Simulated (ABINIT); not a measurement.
# How MgTe absorbs and reflects light

Wanted: where MgTe starts to absorb, how strongly, and its refractive index.

Program: ABINIT 10.8.3. Level of theory: DFT, PBE, plane waves with norm-conserving potentials (PseudoDojo 0.4.1), scalar-relativistic, independent-particle linear optical response without local fields. Results are calculated unless marked as measured.

## (1) Set-up

The structure is hexagonal, space group P6_3mc (No. 186). The conventional cell has a = 4.520 Å, b = 4.520 Å, c = 7.330 Å, α = 90.00°, β = 90.00°, γ = 120.00°. Te has 4 Mg at 2.74 to 2.82 Å nearest. Nearest to Mg lie 4 Te at 2.74 to 2.82 Å. Farther neighbours and most contacts between anions are not listed.

## (2) Ground state, bands and velocity matrix elements

The self-consistent density comes first; it also tells whether there is a gap, which decides the occupations and the need for a Drude term.

This step: DFT, PBE, plane waves with norm-conserving potentials (PseudoDojo 0.4.1), scalar-relativistic, ground state, bands at fixed density and velocity matrix elements (ABINIT 10.8.3).

The input, run.abi:

```
# ground state, bands on a dense mesh, and the derivatives d/dk of the wave functions
ndtset 3

ngkpt1 6 6 3
shiftk1 0.0 0.0 0.0
tolvrs1 1.0d-12
nband1 30
prtden1 1

iscf2 -2
getden2 1
ngkpt2 9 9 5
shiftk2 0.0 0.0 0.0
kptopt2 1
nband2 63
nbdbuf2 4
tolwfr2 1.0d-14

optdriver3 8
wfk_task3 "wfk_ddk"
prtevk3 1
getwfk3 2
getden3 1
iscf3 -2
ngkpt3 9 9 5
shiftk3 0.0 0.0 0.0
kptopt3 1
nband3 63

nshiftk 1
occopt 3
tsmear 0.001837
ecut 45.0
nstep 80
iomode 3
chksymbreak 0
chkprim 0
chksymtnons 0
acell 3*1.0 Angstrom
rprim
  4.520000000000 0.000000000000 0.000000000000
  -2.260000000000 3.914434825100 0.000000000000
  0.000000000000 0.000000000000 7.330000000000
natom 4
ntypat 2
znucl 52 12
typat 1 1 2 2
xred
  0.666666666700 0.333333333300 0.885000000000
  0.333333333300 0.666666666700 0.385000000000
  0.666666666700 0.333333333300 0.500000000000
  0.333333333300 0.666666666700 0.000000000000
pseudos "Te.upf, Mg.upf"
```

Launch:

```bash
$ mpirun -n 4 abinit run.abi
```

Numbers of over 12 decimals in the logs are rounded to 6 here.

Log:

```text
DATASET    1 : space group P6_3 m c (#186); Bravais hP (primitive hexag.)
 DATASET    2 : space group P6_3 m c (#186); Bravais hP (primitive hexag.)
 DATASET    3 : space group P6_3 m c (#186); Bravais hP (primitive hexag.)
            ngfft          54      54      90
                         0.01852    0.01852    0.11111    0.11111    0.05556    0.11111
                         0.02963    0.02963    0.01481    0.01481    0.02963    0.00494
                         0.00494    0.02963    0.02963    0.02963    0.02963    0.02963
                         0.05926    0.05926    0.02963    0.02963    0.05926    0.00988
                         0.00494    0.02963    0.02963    0.02963    0.02963    0.02963
                         0.05926    0.05926    0.02963    0.02963    0.05926    0.00988
                         0.02963    0.02963    0.01481    0.01481    0.02963    0.00494
                         0.00494    0.02963    0.02963    0.02963    0.02963    0.02963
                         0.05926    0.05926    0.02963    0.02963    0.05926    0.00988
                         0.00494    0.02963    0.02963    0.02963    0.02963    0.02963
                         0.05926    0.05926    0.02963    0.02963    0.05926    0.00988
== DATASET  1 ==================================================================
 Real(R)+Recip(G) space primitive vectors, cartesian coordinates (Bohr,Bohr^-1):
 R(1)=  8.5415621  0.0000000  0.0000000  G(1)=  0.1170746  0.0675931  0.0000000
 R(2)= -4.2707810  7.3972098  0.0000000  G(2)=  0.0000000  0.1351861  0.0000000
 R(3)=  0.0000000  0.0000000 13.8516925  G(3)=  0.0000000  0.0000000  0.0721933
 Unit cell volume ucvol=  8.7520155E+02 bohr^3
 Angles (23,13,12)=  9.00000000E+01  9.00000000E+01  1.20000000E+02 degrees
 getcut: wavevector=  0.0000  0.0000  0.0000  ngfft=  54  54  90
     iter   Etot(hartree)      deltaE(h)  residm     vres2
 ETOT  1  -327.81410011452    -3.278E+02 1.160E+00 1.468E+02
 ETOT  2  -328.63467832001    -8.206E-01 7.290E-03 1.410E+01
 ETOT  3  -328.63669321661    -2.015E-03 1.658E-03 6.278E-01
 ETOT  4  -328.63672360320    -3.039E-05 7.296E-04 1.530E-01
 ETOT  5  -328.63672958770    -5.985E-06 3.686E-04 2.015E-02
 ETOT  6  -328.63673009672    -5.090E-07 1.619E-04 1.891E-03
 ETOT  7  -328.63673020401    -1.073E-07 1.300E-04 1.162E-04
 ETOT  8  -328.63673020876    -4.751E-09 1.133E-04 1.298E-05
 ETOT  9  -328.63673020949    -7.373E-10 7.632E-05 1.019E-06
 ETOT 10  -328.63673020954    -4.360E-11 9.901E-05 4.873E-08
 ETOT 11  -328.63673020953     1.262E-11 4.295E-05 1.764E-09
 ETOT 12  -328.63673020955    -2.240E-11 7.868E-05 1.108E-10
 ETOT 13  -328.63673020955     1.194E-12 1.317E-04 6.278E-12
 ETOT 14  -328.63673020954     4.434E-12 2.871E-04 8.164E-14
 At SCF step   14       vres2   =  8.16E-14 < tolvrs=  1.00E-12 =>converged.
 Cartesian components of stress tensor (hartree/bohr^3)
  sigma(1 1)= -9.85630920E-05  sigma(3 2)=  0.00000000E+00
  sigma(2 2)= -9.85630920E-05  sigma(3 1)=  0.00000000E+00
  sigma(3 3)= -5.16100790E-05  sigma(2 1)=  0.00000000E+00
 Mean square residual over all n,k,spin=   85.861E-08; max=  28.708E-05
 Fermi (or HOMO) energy (hartree) =   0.12590   Average Vxc (hartree)=  -0.30792
 Eigenvalues (hartree) for nkpt=  14  k points:
 kpt#   1, nband= 30, wtk=  0.00926, kpt=  0.0000  0.0000  0.0000 (reduced coord)
  -2.68627   -2.68627   -1.46529   -1.46529   -1.46503   -1.46503   -1.46503   -1.46503
  -1.22018   -1.22018   -1.22018   -1.22018   -1.21985   -1.21984   -1.21968   -1.21968
  -1.21966   -1.21966   -0.30772   -0.28366   -0.04839    0.05281    0.05281    0.07128
   0.07128    0.07686    0.17044    0.18372    0.26856    0.28266
   2.00000    2.00000    2.00000    2.00000    2.00000    2.00000    2.00000    2.00000
   2.00000    2.00000    2.00000    2.00000    2.00000    2.00000    2.00000    2.00000
   2.00000    2.00000    2.00000    2.00000    2.00000    2.00000    2.00000    2.00000
   2.00000    2.00000    0.00000    0.00000    0.00000    0.00000
kinetic             :  1.81744916007447E+02
hartree             :  1.09546300585842E+02
xc                  : -6.51792549120266E+01
Ewald energy        : -1.56475161682822E+02
psp_core            :  5.46081415511553E+00
local_psp           : -3.08825348070603E+02
non_local_psp       : -9.49089962924939E+01
internal            : -3.28636730209542E+02
'-kT*entropy'       : -2.37893181125934E-14
total_energy        : -3.28636730209542E+02
total_energy_eV     : -8.94266100034810E+03
 Cartesian components of stress tensor (hartree/bohr^3)
  sigma(1 1)= -9.85630920E-05  sigma(3 2)=  0.00000000E+00
  sigma(2 2)= -9.85630920E-05  sigma(3 1)=  0.00000000E+00
  sigma(3 3)= -5.16100790E-05  sigma(2 1)=  0.00000000E+00
-Cartesian components of stress tensor (GPa)         [Pressure=  2.4394E+00 GPa]
== DATASET  2 ==================================================================
 Real(R)+Recip(G) space primitive vectors, cartesian coordinates (Bohr,Bohr^-1):
 R(1)=  8.5415621  0.0000000  0.0000000  G(1)=  0.1170746  0.0675931  0.0000000
 R(2)= -4.2707810  7.3972098  0.0000000  G(2)=  0.0000000  0.1351861  0.0000000
 R(3)=  0.0000000  0.0000000 13.8516925  G(3)=  0.0000000  0.0000000  0.0721933
 Unit cell volume ucvol=  8.7520155E+02 bohr^3
 Angles (23,13,12)=  9.00000000E+01  9.00000000E+01  1.20000000E+02 degrees
 getcut: wavevector=  0.0000  0.0000  0.0000  ngfft=  54  54  90
 Mean square residual over all n,k,spin=   51.233E-16; max=  99.919E-16
 Eigenvalues (hartree) for nkpt=  36  k points:
 kpt#   1, nband= 63, wtk=  0.00247, kpt=  0.0000  0.0000  0.0000 (reduced coord)
  -2.68627   -2.68627   -1.46529   -1.46529   -1.46503   -1.46503   -1.46503   -1.46503
  -1.22018   -1.22018   -1.22018   -1.22018   -1.21985   -1.21984   -1.21968   -1.21968
  -1.21966   -1.21966   -0.30772   -0.28366   -0.04839    0.05281    0.05281    0.07128
   0.07128    0.07686    0.17044    0.18372    0.26856    0.26856    0.28388    0.30432
   0.30432    0.34348    0.34348    0.37664    0.38281    0.41217    0.41217    0.41413
   0.44054    0.53076    0.54421    0.54421    0.59175    0.59175    0.61014    0.64324
   0.64324    0.67329    0.67329    0.74817    0.75244    0.77003    0.79487    0.86694
   0.86694    0.87032    0.87032    0.87276    0.89467    0.90743    0.92132
== DATASET  3 ==================================================================
            ngfft          54      54      90
                         0.01852    0.01852    0.11111    0.11111    0.05556    0.11111
                         0.02963    0.02963    0.01481    0.01481    0.02963    0.00494
                         0.00494    0.02963    0.02963    0.02963    0.02963    0.02963
                         0.05926    0.05926    0.02963    0.02963    0.05926    0.00988
                         0.00494    0.02963    0.02963    0.02963    0.02963    0.02963
                         0.05926    0.05926    0.02963    0.02963    0.05926    0.00988
                         0.02963    0.02963    0.01481    0.01481    0.02963    0.00494
                         0.00494    0.02963    0.02963    0.02963    0.02963    0.02963
                         0.05926    0.05926    0.02963    0.02963    0.05926    0.00988
                         0.00494    0.02963    0.02963    0.02963    0.02963    0.02963
                         0.05926    0.05926    0.02963    0.02963    0.05926    0.00988
[shortened to cell, iterations, levels, energies and stress; the echo of variables, forces, comments, warnings and credits are left out]
```

Run time: 16 min. Hardware: 4 MPI ranks of AMD EPYC (Zen 3), shared host; peak memory 0.23 GiB; 61 min of CPU time.

Read-outs, printed or worked out from the files:

```
total energy           : -328.6 Ha
gap on the k-mesh      : 2.546 eV
direct gap on the mesh : 2.546 eV
```

There is a gap, 2.55 eV on this mesh (points off the mesh can give less), so no carriers' term is needed.

## (3) Optical response

The spectrum is a sum over vertical transitions between filled and empty bands at the fixed density, so many empty bands are needed.

This step: DFT, PBE, plane waves with norm-conserving potentials (PseudoDojo 0.4.1), scalar-relativistic, independent-particle linear optical response without local fields (ABINIT 10.8.3).

The input, optic.abi:

```
&FILES
 ddkfile_1 = 'runo_DS3_1_EVK.nc',
 ddkfile_2 = 'runo_DS3_2_EVK.nc',
 ddkfile_3 = 'runo_DS3_3_EVK.nc',
 wfkfile = 'runo_DS2_WFK.nc'
/
&PARAMETERS
 broadening = 0.001470,
 domega = 0.0014700,
 maxomega = 0.58799,
 scissor = 0.0,
 tolerance = 0.002,
 nband_sum = 59
/
&COMPUTATIONS
 num_lin_comp = 2,
 lin_comp = 11, 33,
 num_nonlin_comp = 0,
 num_linel_comp = 0,
 num_nonlin2_comp = 0
/
```

Launch:

```bash
$ optic optic.abi
```

Log:

```text

 OPTIC has originally been developed by
 S. Sharma, J. K. Dewhurst and C. Ambrosch-Draxl, Phys. Rev. B 67, 165332 (2003), and
 S. Sharma and C. Ambrosch-Draxl, Physica Scripta T 109 (2004).

 rprimd(bohr)      =   8.54156   0.00000   0.00000
                      -4.27078   7.39721   0.00000
                       0.00000   0.00000  13.85169
 natom             =       4
 nkpt,mband        =      36      63
 ecut              =  45.00000 Ha
 newocc: new Fermi energy is       0.123544 , with nelect=     52.000000, Number of bisection calls: 8
 Fermi level: 3.3618  (eV)

 fermie            =   0.12354 Ha   3.36180 eV
 Scissor shift     =   0.00000 Ha
 Tolerance on closeness to singularities     =   0.00200 Ha
 Smearing factor      =   0.00147 Ha
 Will use the antiresonant approximation (meaning that the antiresonant terms are neglected)
 Will not perform the bands decomposition
 linear coeffs to be calculated :
 11 33
 non-linear coeffs to be calculated :

 electronic part of electro-optic coeffs to be calculated :

 non-linear coeffs (V2) to be calculated :

 linear optic matrix elements will be printed :0
 optic : Call pmat2cart
 No scissor shift to be applied. Returning to main optic routine.
 optic : Call linopt
  linopt            1           1
 calculated the component:           1           1   of dielectric function
  with broadening:         (0.000000,1.46999999999999995E-003)
 and scissors shift:   0.000000
 energy window:   97.116246      eV   3.568956      Ha
  linopt            3           3
 calculated the component:           3           3   of dielectric function
  with broadening:         (0.000000,1.46999999999999995E-003)
 and scissors shift:   0.000000
 energy window:   97.116246      eV   3.568956      Ha
 optic : Call nlinopt
 optic : Call linelop
 optic : Call nonlinopt

================================================================================

 Calculation completed.
-
program: optic
version: 10.8.3
start_datetime:
end_datetime:
overall_cpu_time:           1.3
overall_wall_time:           1.3
mpi_procs: 1
omp_threads: 1
...
```

It took 2.2 s on 1 thread; peak memory 0.06 GiB.

Read-outs, printed or worked out from the files:

- electronic dielectric constant ε∞, mean over x, y and z (by symmetry where fewer were run): 5.981

The Im ε has structure finer than the step of the table below, so its rows give means over 0.5 eV, whole bins alone (the curve runs from 0.0400 to 15.9 eV). Peaks (eV: height): E ∥ x 4.48: 26.0, 5.36: 15.4; E ∥ z 4.12: 17.3, 4.40: 17.2, 4.48: 19.0, 4.76: 12.3, 5.04: 14.2, 5.36: 16.3, 5.48: 16.1.

Sum at mesh points, not converged in k; values under the direct gap are tails of Lorentzian lines. Im ε against photon energy; means over each step:

```
photon energy (eV)    E ∥ x    E ∥ z
               0.5  0.00810  0.00887
               1.0   0.0175   0.0194
               1.5   0.0305   0.0344
               2.0   0.0531   0.0655
               2.5    0.337    0.480
               3.0    0.568     1.33
               3.5     2.20     1.25
               4.0     6.59     11.7
               4.5     15.7     13.2
               5.0     11.0     10.1
               5.5     11.0     11.9
               6.0     8.35     7.05
               6.5     6.81     6.78
               7.0     4.93     4.66
               7.5     4.18     3.97
               8.0     2.40     2.33
               8.5     1.80     2.00
               9.0     1.58     1.29
               9.5     1.05    0.982
              10.0    0.854     1.06
              10.5    0.718    0.754
              11.0    0.524    0.499
              11.5    0.454    0.561
              12.0    0.421    0.447
              12.5    0.379    0.398
              13.0    0.475    0.418
              13.5    0.416    0.336
              14.0    0.316    0.257
              14.5    0.339    0.356
              15.0    0.311    0.328
              15.5    0.282    0.259
```

The reflectivity at normal incidence has structure finer than the step of the table below, so its rows give means over 0.5 eV, whole bins alone (the curve runs from 0.0400 to 15.9 eV). Peaks (eV: height): E ∥ x 7.68: 63.2, 7.84: 63.3, 8.32: 61.4, 8.48: 60.8, 9.08: 64.0, 9.52: 70.2, 10.36: 63.0; E ∥ z 6.92: 61.5, 7.68: 63.0, 7.88: 64.1, 8.24: 61.3, 9.00: 68.2, 10.44: 65.0, 10.80: 63.6.

Sum at mesh points, not converged in k. The reflectivity at normal incidence by photon energy; means over each step:

```
photon energy (eV)  E ∥ x (%)  E ∥ z (%)
               0.5       17.6       18.0
               1.0       18.1       18.5
               1.5       18.9       19.4
               2.0       20.2       20.9
               2.5       22.6       23.1
               3.0       25.5       26.3
               3.5       30.0       31.0
               4.0       36.1       42.2
               4.5       46.8       42.8
               5.0       39.5       38.2
               5.5       46.4       49.5
               6.0       45.3       44.3
               6.5       46.0       45.1
               7.0       49.7       49.8
               7.5       51.3       51.9
               8.0       57.2       56.7
               8.5       54.2       50.3
               9.0       53.8       60.3
               9.5       59.6       55.3
              10.0       53.8       43.5
              10.5       52.5       55.0
              11.0       54.3       51.9
              11.5       47.6       45.1
              12.0       40.8       41.3
              12.5       33.9       37.9
              13.0       23.2       30.0
              13.5       27.3       27.7
              14.0       24.5       24.1
              14.5       18.8       16.6
              15.0       15.2       13.9
              15.5       15.9       15.8
```

The loss function −Im 1/ε at q → 0 has structure finer than the step of the table below, so its rows give means over 0.5 eV, whole bins alone (the curve runs from 0.0400 to 15.9 eV). Peaks (eV: height): E ∥ x 12.72: 2.67, 14.12: 3.63, 14.44: 3.26, 14.68: 3.27, 15.52: 3.24; E ∥ z 12.72: 3.03, 13.36: 3.57, 13.88: 4.61, 14.44: 3.10, 14.76: 3.46, 15.08: 2.90, 15.40: 3.60.

Sum at mesh points, not converged in k; values under the direct gap are tails of Lorentzian lines. The loss function −Im 1/ε at q → 0 by energy loss; means over each step:

```
energy loss (eV)    E ∥ x    E ∥ z
             0.5   2.3e-4   2.4e-4
             1.0   4.6e-4   4.9e-4
             1.5   7.3e-4   7.8e-4
             2.0  0.00109  0.00124
             2.5  0.00511  0.00726
             3.0  0.00587   0.0142
             3.5   0.0155  0.00675
             4.0   0.0275   0.0333
             4.5   0.0523   0.0694
             5.0   0.0840   0.0916
             5.5   0.0915   0.0792
             6.0    0.113    0.131
             6.5    0.128    0.131
             7.0    0.144    0.151
             7.5    0.149    0.151
             8.0    0.170    0.176
             8.5    0.228    0.247
             9.0    0.254    0.223
             9.5    0.265    0.337
            10.0    0.402    0.512
            10.5    0.498    0.433
            11.0    0.618    0.751
            11.5     1.01    0.901
            12.0     1.49     1.37
            12.5     2.17     1.86
            13.0     2.09     2.16
            13.5     2.32     2.88
            14.0     3.10     3.47
            14.5     2.80     2.55
            15.0     2.63     2.39
            15.5     2.81     2.81
```

At chosen wavelengths:

```
wavelength (nm)   n x    k x  R (%) x   1/α x   n z    k z  R (%) z   1/α z
           1550  2.46  0.003     17.8   45 µm  2.49  0.003     18.3   42 µm
           1064  2.49  0.004     18.3   20 µm  2.53  0.005     18.8   18 µm
            633  2.62  0.009     20.1  5.4 µm  2.67  0.011     20.7  4.6 µm
            532  2.73  0.015     21.5  2.8 µm  2.81  0.024     22.6  1.8 µm
            450  2.77  0.109     22.1  330 nm  2.92  0.040     24.0  902 nm
            405  3.09  0.051     26.1  627 nm  3.41  0.293     30.2  110 nm
            248  2.47  2.000     38.4  9.9 nm  3.26  2.155     42.8  9.2 nm
```

Below the direct gap, k and the depth come from the tails of the Lorentzian lines, not from transitions.

Rows near the edge hang on the gap, which this functional as a rule makes too small, and phonon-assisted absorption is left out.

## (4) Results

- electronic dielectric constant ε∞, mean over x, y and z (by symmetry where fewer were run) (independent particles): 5.98

**Reading.** At this level (PBE, independent particles) MgTe has a mean ε∞ = 5.98 and n = 2.46 at 1550 nm (E ∥ x). On the mesh the gap is 2.55 eV and the least direct gap 2.55 eV. The static values by axis are 5.93 (x), 6.07 (z). Excitons and phonon-assisted transitions are missing, and so are local fields; PBE gaps are as a rule too small, which pulls the onset down and ε∞ up. Spin-orbit coupling is left out although heavy atoms are present. The sum runs over mesh points 0.18 Å⁻¹ apart with no interpolation, so peaks are partly noise of the mesh and static values carry its error.

[Logs are printed without paths, hosts, clocks, repeated set-up lines and the standing remarks that a program may print on its own settings, such as how far it seeks lower states.]

[Hosts, paths, dates, database ids (printed as entryN), source tags and the programs' standing remarks are cut or masked in the printed files.]
